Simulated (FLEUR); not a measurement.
# Collinear magnetic orders of NdN with FLEUR

A self-consistent run ends on one state, which hangs on the start. Several orders of NdN are started in FLEUR and their energies compared.

Method: PBE with U = 6 eV on Nd f; all-electron FLAPW, Dirac cores, scalar-relativistic bands, in FLEUR MaX-R8.1.

This is a report of a sequence of runs, with most program output left out.

### Step 1. Starting point

Symmetry: Fm-3m, No. 225, cubic system. The conventional cell has a = 5.132 Å, b = 5.132 Å, c = 5.132 Å, α = 90.00°, β = 90.00°, γ = 90.00°. Nd has 6 N at 2.57 Å nearest. Nearest to N lie 6 Nd at 2.57 Å. Farther neighbours and most contacts between anions are not listed.

Coordinates:

```xyz
2
Lattice="0.0000 2.5660 2.5660 2.5660 0.0000 2.5660 2.5660 2.5660 0.0000" Properties=species:S:1:pos:R:3 pbc="T T T"
Nd    2.5660    2.5660    2.5660
N     0.0000    0.0000    0.0000
```

### Step 2. Order 1, typed as ferro +

The parallel start is the test of whether parallel moments hold. The U counters the self-interaction that shrinks the moments of a localised shell.

The file n_mmp_mat seeds the f occupations with whole cubic orbitals by Hund's first rule, so that the U acts from the first pass. inpgen writes inp.xml from crystal.txt; cutoffs, mixing, functional, smearing and local orbitals are then set in the file. The k list default-1 (kpts.xml, not shown) is a Γ-centred 8×8×8 mesh; where the ranks do not divide the number of points, some are split in two of half the weight.

inp.xml reads:

```
<?xml version="1.0" encoding="UTF-8" standalone="no"?>
<fleurInput fleurInputVersion="0.39">
   <comment>
      NdN
   </comment>
   <calculationSetup>
      <cutoffs Kmax="3.6" Gmax="10.8" GmaxXC="10.8" numbands="0"/>
      <scfLoop itmax="130" minDistance="0.0001" maxIterBroyd="15" imix="Anderson" alpha="0.05" precondParam="0.0" spinf="2.0" sdNocoIR="T"/>
      <coreElectrons ctail="T" frcor="F" kcrel="0" coretail_lmax="0"/>
      <xcFunctional name="pbe" relativisticCorrections="F"/>
      <magnetism jspins="2"/>
      <soc l_soc="F" theta="0.0" phi="0.0" spav="F"/>
      <expertModes spex="0" secvar="F"/>
      <geometryOptimization l_f="F" forcealpha="1.0" forcemix="BFGS" epsdisp="0.00001" epsforce="0.00001"/>
      <ldaU l_linMix="F" mixParam="0.05" spinf="1.0"/>
   </calculationSetup>
   <cell>
      <bzIntegration valenceElectrons="19.0" mode="hist" fermiSmearingEnergy="0.00110248">
         <kPointListSelection listName="default-1"/>
         <xi:include xmlns:xi="http://www.w3.org/2001/XInclude" href="kpts.xml"> </xi:include>
      </bzIntegration>
      <xi:include xmlns:xi="http://www.w3.org/2001/XInclude" href="sym.xml"> </xi:include>
      <bulkLattice scale="1.0">
         <bravaisMatrix>
            <row-1>    0.0000000000000000     4.8490372357235998     4.8490372357235998</row-1>
            <row-2>    4.8490372357235998     0.0000000000000000     4.8490372357235998</row-2>
            <row-3>    4.8490372357235998     4.8490372357235998     0.0000000000000000</row-3>
         </bravaisMatrix>
      </bulkLattice>
   </cell>
   <atomSpecies>
      <species name="Neodymium 3.001" element="Nd" atomicNumber="60">
         <mtSphere radius="2.8" gridPoints="925" logIncrement="0.014"/>
         <atomicCutoffs lmax="10" lnonsphr="8"/>
         <electronConfig flipSpins="F">
            <coreConfig>(1s1/2) (2s1/2) (2p1/2) (2p3/2) (3s1/2) (3p1/2) (3p3/2) (4s1/2) (3d3/2) (3d5/2) (4p1/2) (4p3/2) (4d3/2) (4d5/2)</coreConfig>
            <valenceConfig>(5s1/2) (5p1/2) (5p3/2) (6s1/2) (4f5/2) (4f7/2)</valenceConfig>
            <stateOccupation state="(4f5/2)" spinUp="1.2147857142857" spinDown="0.4995"/>
            <stateOccupation state="(4f7/2)" spinUp="2.2857142857143" spinDown="0.0"/>
         </electronConfig>
         <energyParameters s="6" p="6" d="5" f="4"/>
         <ldaU l="3" U="6.0" J="0.0" l_amf="F"/>
         <lo type="SCLO" l="0" n="5" eDeriv="0"/>
         <lo type="SCLO" l="1" n="5" eDeriv="0"/>
      </species>
      <species name="Nitrogen (N)" element="N" atomicNumber="7">
         <mtSphere radius="1.71" gridPoints="565" logIncrement="0.019"/>
         <atomicCutoffs lmax="6" lnonsphr="4"/>
         <electronConfig flipSpins="F">
            <coreConfig>(1s1/2)</coreConfig>
            <valenceConfig>(2s1/2) (2p1/2) (2p3/2)</valenceConfig>
            <stateOccupation state="(2p1/2)" spinUp="0.500000" spinDown="0.500000"/>
            <stateOccupation state="(2p3/2)" spinUp="1.000000" spinDown="1.000000"/>
         </electronConfig>
         <energyParameters s="2" p="2" d="3" f="4"/>
      </species>
   </atomSpecies>
   <atomGroups>
      <atomGroup species="Neodymium 3.001">
         <relPos label="                   1">1.000/2.000 1.000/2.000 1.000/2.000</relPos>
         <force calculate="T" relaxXYZ="TTT"/>
      </atomGroup>
      <atomGroup species="Nitrogen (N)">
         <relPos label="                   2">.0000000000 .0000000000 .0000000000</relPos>
         <force calculate="T" relaxXYZ="TTT"/>
      </atomGroup>
   </atomGroups>
   <output dos="F" band="F" slice="F">
      <bandDOS minEnergy="-.5*Htr" maxEnergy="0.5*Htr" sigma="0.015" storeEVData="T"/>
      <plotting iplot="0" polar="F">
         <plot TwoD="T" vec1="  1.0  0.0  0.0" vec2="  0.0  1.0  0.0" vec3="  0.0  0.0  1.0" zero="  0.0  0.0  0.0" file="plot"/>
      </plotting>
      <moessbauerParams electricFieldGradient="F" isomerShift="F" coreHyperfine="F" valenceHyperfine="F"/>
   </output>
</fleurInput>
```

crystal.txt reads:

```
NdN
&input film=F cartesian=F /
0.00000000000  2.56600000000  2.56600000000
2.56600000000  0.00000000000  2.56600000000
2.56600000000  2.56600000000  0.00000000000
1.8897261246
1.0 1.0 1.0

2
60 0.50000000000  0.50000000000  0.50000000000 : 3.001
7 0.00000000000  0.00000000000  0.00000000000

&kpt div1=8 div2=8 div3=8 gamma=T /
```

Launch:

```bash
$ OMP_NUM_THREADS=1 inpgen -f crystal.txt > inpgen.log  # inp.xml is then edited as shown
$ OMP_NUM_THREADS=1 mpirun -n 4 fleur_MPI > fleur.log
```

Wall time 18 s (4 MPI ranks of Intel Xeon Platinum 8259CL at 2.50GHz (Skylake/Cascade Lake), shared host); peak memory 0.25 GiB; 71 s of CPU time.

Read from the output:

| Quantity | Value |
| --- | --- |
| free energy | -263539.3356 eV |
| program's band gap on this mesh (in a metal only a level spacing) | 0 eV |
| magnetization | 3.000 μB |
| final state | ferromagnetic, with opposed induced moments |
| largest moment | 3.033 μB |

After 20 cycles the largest moment stands at 3.03 μB.

### Step 3. Start 2: antiferro q=(0,0,1/2) +-

An opposed order shows whether neighbours prefer unlike signs.

This order needs a doubled cell of 4 atoms. The mesh is halved along the doubled vector, so that both cells sample the same points. The k list default-1 (kpts.xml, not shown) is a Γ-centred 8×8×4 mesh.

Changes to inp.xml since step 2:

```diff
@@ -17,3 +17,3 @@
    <cell>
-      <bzIntegration valenceElectrons="19.0" mode="hist" fermiSmearingEnergy="0.00110248">
+      <bzIntegration valenceElectrons="38.0" mode="hist" fermiSmearingEnergy="0.00110248">
          <kPointListSelection listName="default-1"/>
@@ -26,3 +26,3 @@
             <row-2>    4.8490372357235998     0.0000000000000000     4.8490372357235998</row-2>
-            <row-3>    4.8490372357235998     4.8490372357235998     0.0000000000000000</row-3>
+            <row-3>    9.6980744714471996     9.6980744714471996     0.0000000000000000</row-3>
          </bravaisMatrix>
@@ -39,2 +39,16 @@
             <stateOccupation state="(4f7/2)" spinUp="2.2857142857143" spinDown="0.0"/>
+         </electronConfig>
+         <energyParameters s="6" p="6" d="5" f="4"/>
+         <ldaU l="3" U="6.0" J="0.0" l_amf="F"/>
+         <lo type="SCLO" l="0" n="5" eDeriv="0"/>
+         <lo type="SCLO" l="1" n="5" eDeriv="0"/>
+      </species>
+      <species name="Neodymium -3.001" element="Nd" atomicNumber="60">
+         <mtSphere radius="2.8" gridPoints="925" logIncrement="0.014"/>
+         <atomicCutoffs lmax="10" lnonsphr="8"/>
+         <electronConfig flipSpins="F">
+            <coreConfig>(1s1/2) (2s1/2) (2p1/2) (2p3/2) (3s1/2) (3p1/2) (3p3/2) (4s1/2) (3d3/2) (3d5/2) (4p1/2) (4p3/2) (4d3/2) (4d5/2)</coreConfig>
+            <valenceConfig>(5s1/2) (5p1/2) (5p3/2) (6s1/2) (4f5/2) (4f7/2)</valenceConfig>
+            <stateOccupation state="(4f5/2)" spinUp="0.4995" spinDown="1.2147857142857"/>
+            <stateOccupation state="(4f7/2)" spinUp="0.0" spinDown="2.2857142857143"/>
          </electronConfig>
@@ -59,3 +73,7 @@
       <atomGroup species="Neodymium 3.001">
-         <relPos label="                   1">1.000/2.000 1.000/2.000 1.000/2.000</relPos>
+         <relPos label="                   1">1.000/2.000 1.000/2.000 .0000000000</relPos>
+         <force calculate="T" relaxXYZ="TTT"/>
+      </atomGroup>
+      <atomGroup species="Neodymium -3.001">
+         <relPos label="                   2">1.000/2.000 1.000/2.000 1.000/2.000</relPos>
          <force calculate="T" relaxXYZ="TTT"/>
@@ -63,3 +81,4 @@
       <atomGroup species="Nitrogen (N)">
-         <relPos label="                   2">.0000000000 .0000000000 .0000000000</relPos>
+         <relPos label="                   3">.0000000000 .0000000000 -1.000/4.000</relPos>
+         <relPos label="                   4">.0000000000 .0000000000 1.000/4.000</relPos>
          <force calculate="T" relaxXYZ="TTT"/>
```

crystal.txt reads:

```
NdN
&input film=F cartesian=F /
0.00000000000  2.56600000000  2.56600000000
2.56600000000  0.00000000000  2.56600000000
5.13200000000  5.13200000000  0.00000000000
1.8897261246
1.0 1.0 1.0

4
60 0.50000000000  0.50000000000  0.25000000000 : 3.001
60 0.50000000000  0.50000000000  0.75000000000 : -3.001
7 0.00000000000  0.00000000000  0.00000000000
7 0.00000000000  0.00000000000  0.50000000000

&kpt div1=8 div2=8 div3=4 gamma=T /
```

Run time: 100 s. Hardware: 4 MPI ranks; peak memory 0.43 GiB.

Spin moment in the muffin-tin sphere by atom:

```tsv
atom	spin moment in the muffin-tin sphere (μB)
Nd1	3.03
Nd2	-3.03
N3	0.00
N4	0.00
```

This step gave:

- free energy: -527078.6674 eV
- program's band gap on this mesh (in a metal only a level spacing): 0.05038 eV
- magnetization: 0 μB
- final state: antiferromagnetic

It lies 1.92 meV a seeded atom over the first start, and its largest moment is 3.03 μB against 3.03 μB.

### Step 4. Start 3: antiferro q=(0,1/2,1/2) +-

Reversing part of the moments tests the sign of the couplings between them.

The cell is doubled to 4 atoms to hold this order. The mesh is halved along the doubled vector, so that both cells sample the same points. The k list default-1 (kpts.xml, not shown) is a Γ-centred 8×4×8 mesh.

Changes to inp.xml since step 3:

```diff
@@ -25,4 +25,4 @@
             <row-1>    0.0000000000000000     4.8490372357235998     4.8490372357235998</row-1>
-            <row-2>    4.8490372357235998     0.0000000000000000     4.8490372357235998</row-2>
-            <row-3>    9.6980744714471996     9.6980744714471996     0.0000000000000000</row-3>
+            <row-2>    9.6980744714471996     0.0000000000000000     9.6980744714471996</row-2>
+            <row-3>    9.6980744714471996     4.8490372357235998     4.8490372357235998</row-3>
          </bravaisMatrix>
@@ -73,3 +73,3 @@
       <atomGroup species="Neodymium 3.001">
-         <relPos label="                   1">1.000/2.000 1.000/2.000 .0000000000</relPos>
+         <relPos label="                   1">1.000/2.000 .0000000000 1.000/2.000</relPos>
          <force calculate="T" relaxXYZ="TTT"/>
@@ -81,4 +81,7 @@
       <atomGroup species="Nitrogen (N)">
-         <relPos label="                   3">.0000000000 .0000000000 -1.000/4.000</relPos>
-         <relPos label="                   4">.0000000000 .0000000000 1.000/4.000</relPos>
+         <relPos label="                   3">.0000000000 .0000000000 .0000000000</relPos>
+         <force calculate="T" relaxXYZ="TTT"/>
+      </atomGroup>
+      <atomGroup species="Nitrogen (N)">
+         <relPos label="                   4">.0000000000 1.000/2.000 .0000000000</relPos>
          <force calculate="T" relaxXYZ="TTT"/>
```

crystal.txt reads:

```
NdN
&input film=F cartesian=F /
0.00000000000  2.56600000000  2.56600000000
5.13200000000  0.00000000000  5.13200000000
5.13200000000  2.56600000000  2.56600000000
1.8897261246
1.0 1.0 1.0

4
60 0.50000000000  0.00000000000  0.50000000000 : 3.001
60 0.50000000000  0.50000000000  0.50000000000 : -3.001
7 0.00000000000  0.00000000000  0.00000000000
7 0.00000000000  0.50000000000  0.00000000000

&kpt div1=8 div2=4 div3=8 gamma=T /
```

Run time: 99 s. Hardware: 4 MPI ranks; peak memory 0.46 GiB.

Spin moment in the muffin-tin sphere by atom:

```tsv
atom	spin moment in the muffin-tin sphere (μB)
Nd1	3.02
Nd2	-3.02
N3	0.03
N4	-0.03
```

This step gave:

| Property | Result |
| --- | --- |
| free energy | -527078.6665 eV |
| program's band gap on this mesh (in a metal only a level spacing) | 0.006871 eV |
| magnetization | 0 μB |
| final state | antiferromagnetic |

It lies 2.38 meV a seeded atom over the first start, and its largest moment is 3.02 μB against 3.03 μB.

### Step 5. The states side by side

Free energies are divided by the number of seeded atoms, so that cells of unlike size compare. Wavevectors q in the names are fractions of the primitive cell's reciprocal vectors.

Orders:

```tsv
start	final state	typed order kept	energy over the lowest (meV a seeded atom)	largest sphere moment (μB)	net moment (μB a primitive cell)	mesh matched	CPU time (s)
ferro +	ferromagnetic, with opposed induced moments	yes	0	3.033	3	yes	70.8
antiferro q=(0,0,1/2) +-	antiferromagnetic	yes	1.924	3.031	0	yes	397.6
antiferro q=(0,1/2,1/2) +-	antiferromagnetic	yes	2.38	3.022	0	yes	394.7
```

### Step 6. Spin–orbit coupling, moments along [001]

Spin–orbit coupling ties the spins to the lattice and lets orbital moments form.

A new self-consistent run of the start ferro +, with the moments along z. Here n_mmp_mat seeds f states of whole m by Hund's three rules. The k list default-1 (kpts.xml, not shown) is a Γ-centred 8×8×8 mesh.

Changes to inp.xml since step 2:

```diff
@@ -6,3 +6,3 @@
    <calculationSetup>
-      <cutoffs Kmax="3.6" Gmax="10.8" GmaxXC="10.8" numbands="0"/>
+      <cutoffs Kmax="3.6" Gmax="10.8" GmaxXC="10.8" numbands="59"/>
       <scfLoop itmax="130" minDistance="0.0001" maxIterBroyd="15" imix="Anderson" alpha="0.05" precondParam="0.0" spinf="2.0" sdNocoIR="T"/>
@@ -11,3 +11,3 @@
       <magnetism jspins="2"/>
-      <soc l_soc="F" theta="0.0" phi="0.0" spav="F"/>
+      <soc l_soc="T" theta="0.0" phi="0.0" spav="F"/>
       <expertModes spex="0" secvar="F"/>
```

Changes to crystal.txt since step 2:

```diff
@@ -12,2 +12,3 @@
 
+&soc 0.0000000 0.0000000 /
 &kpt div1=8 div2=8 div3=8 gamma=T /
```

The job ended after 5.6 min (4 MPI ranks; peak memory 0.36 GiB).

The run stopped without converging, so none of its numbers is a property of the system.

After 130 cycles the density distance stands at 0.0011 me/bohr³, still falling.

### Step 7. Outcome

* lowest state found: ferromagnetic (typed ferro +)
* largest site spin moment: 3.03 μB
* next finished state: antiferromagnetic, 1.92 meV a seeded atom higher

The lowest state found is ferromagnetic, reached from the start ferro +, with moments up to 3.03 μB. The two lowest states lie so close that the mesh, the functional or spin–orbit coupling could swap them. The self-consistent run with spin–orbit coupling gave no result. This is the lowest of 3 finished starts, no proof of the ground state. Open f shells have many stationary orbital fillings, so the state need not be the lowest, and spin-only moments miss the orbital part.

[Logs and program files are shortened in this print: banners, set-up blocks, solver, clock and traceback lines can be left out without a mark of their own.]

[Logs are printed without paths, hosts, clocks, repeated set-up lines and the standing remarks that a program may print on its own settings, such as how far it seeks lower states.]

[Hosts, paths, dates, database ids (printed as entryN), source tags and the programs' standing remarks are cut or masked in the printed files.]

[Where a cell is said to come from a database of computed structures, the database is the Materials Project.]
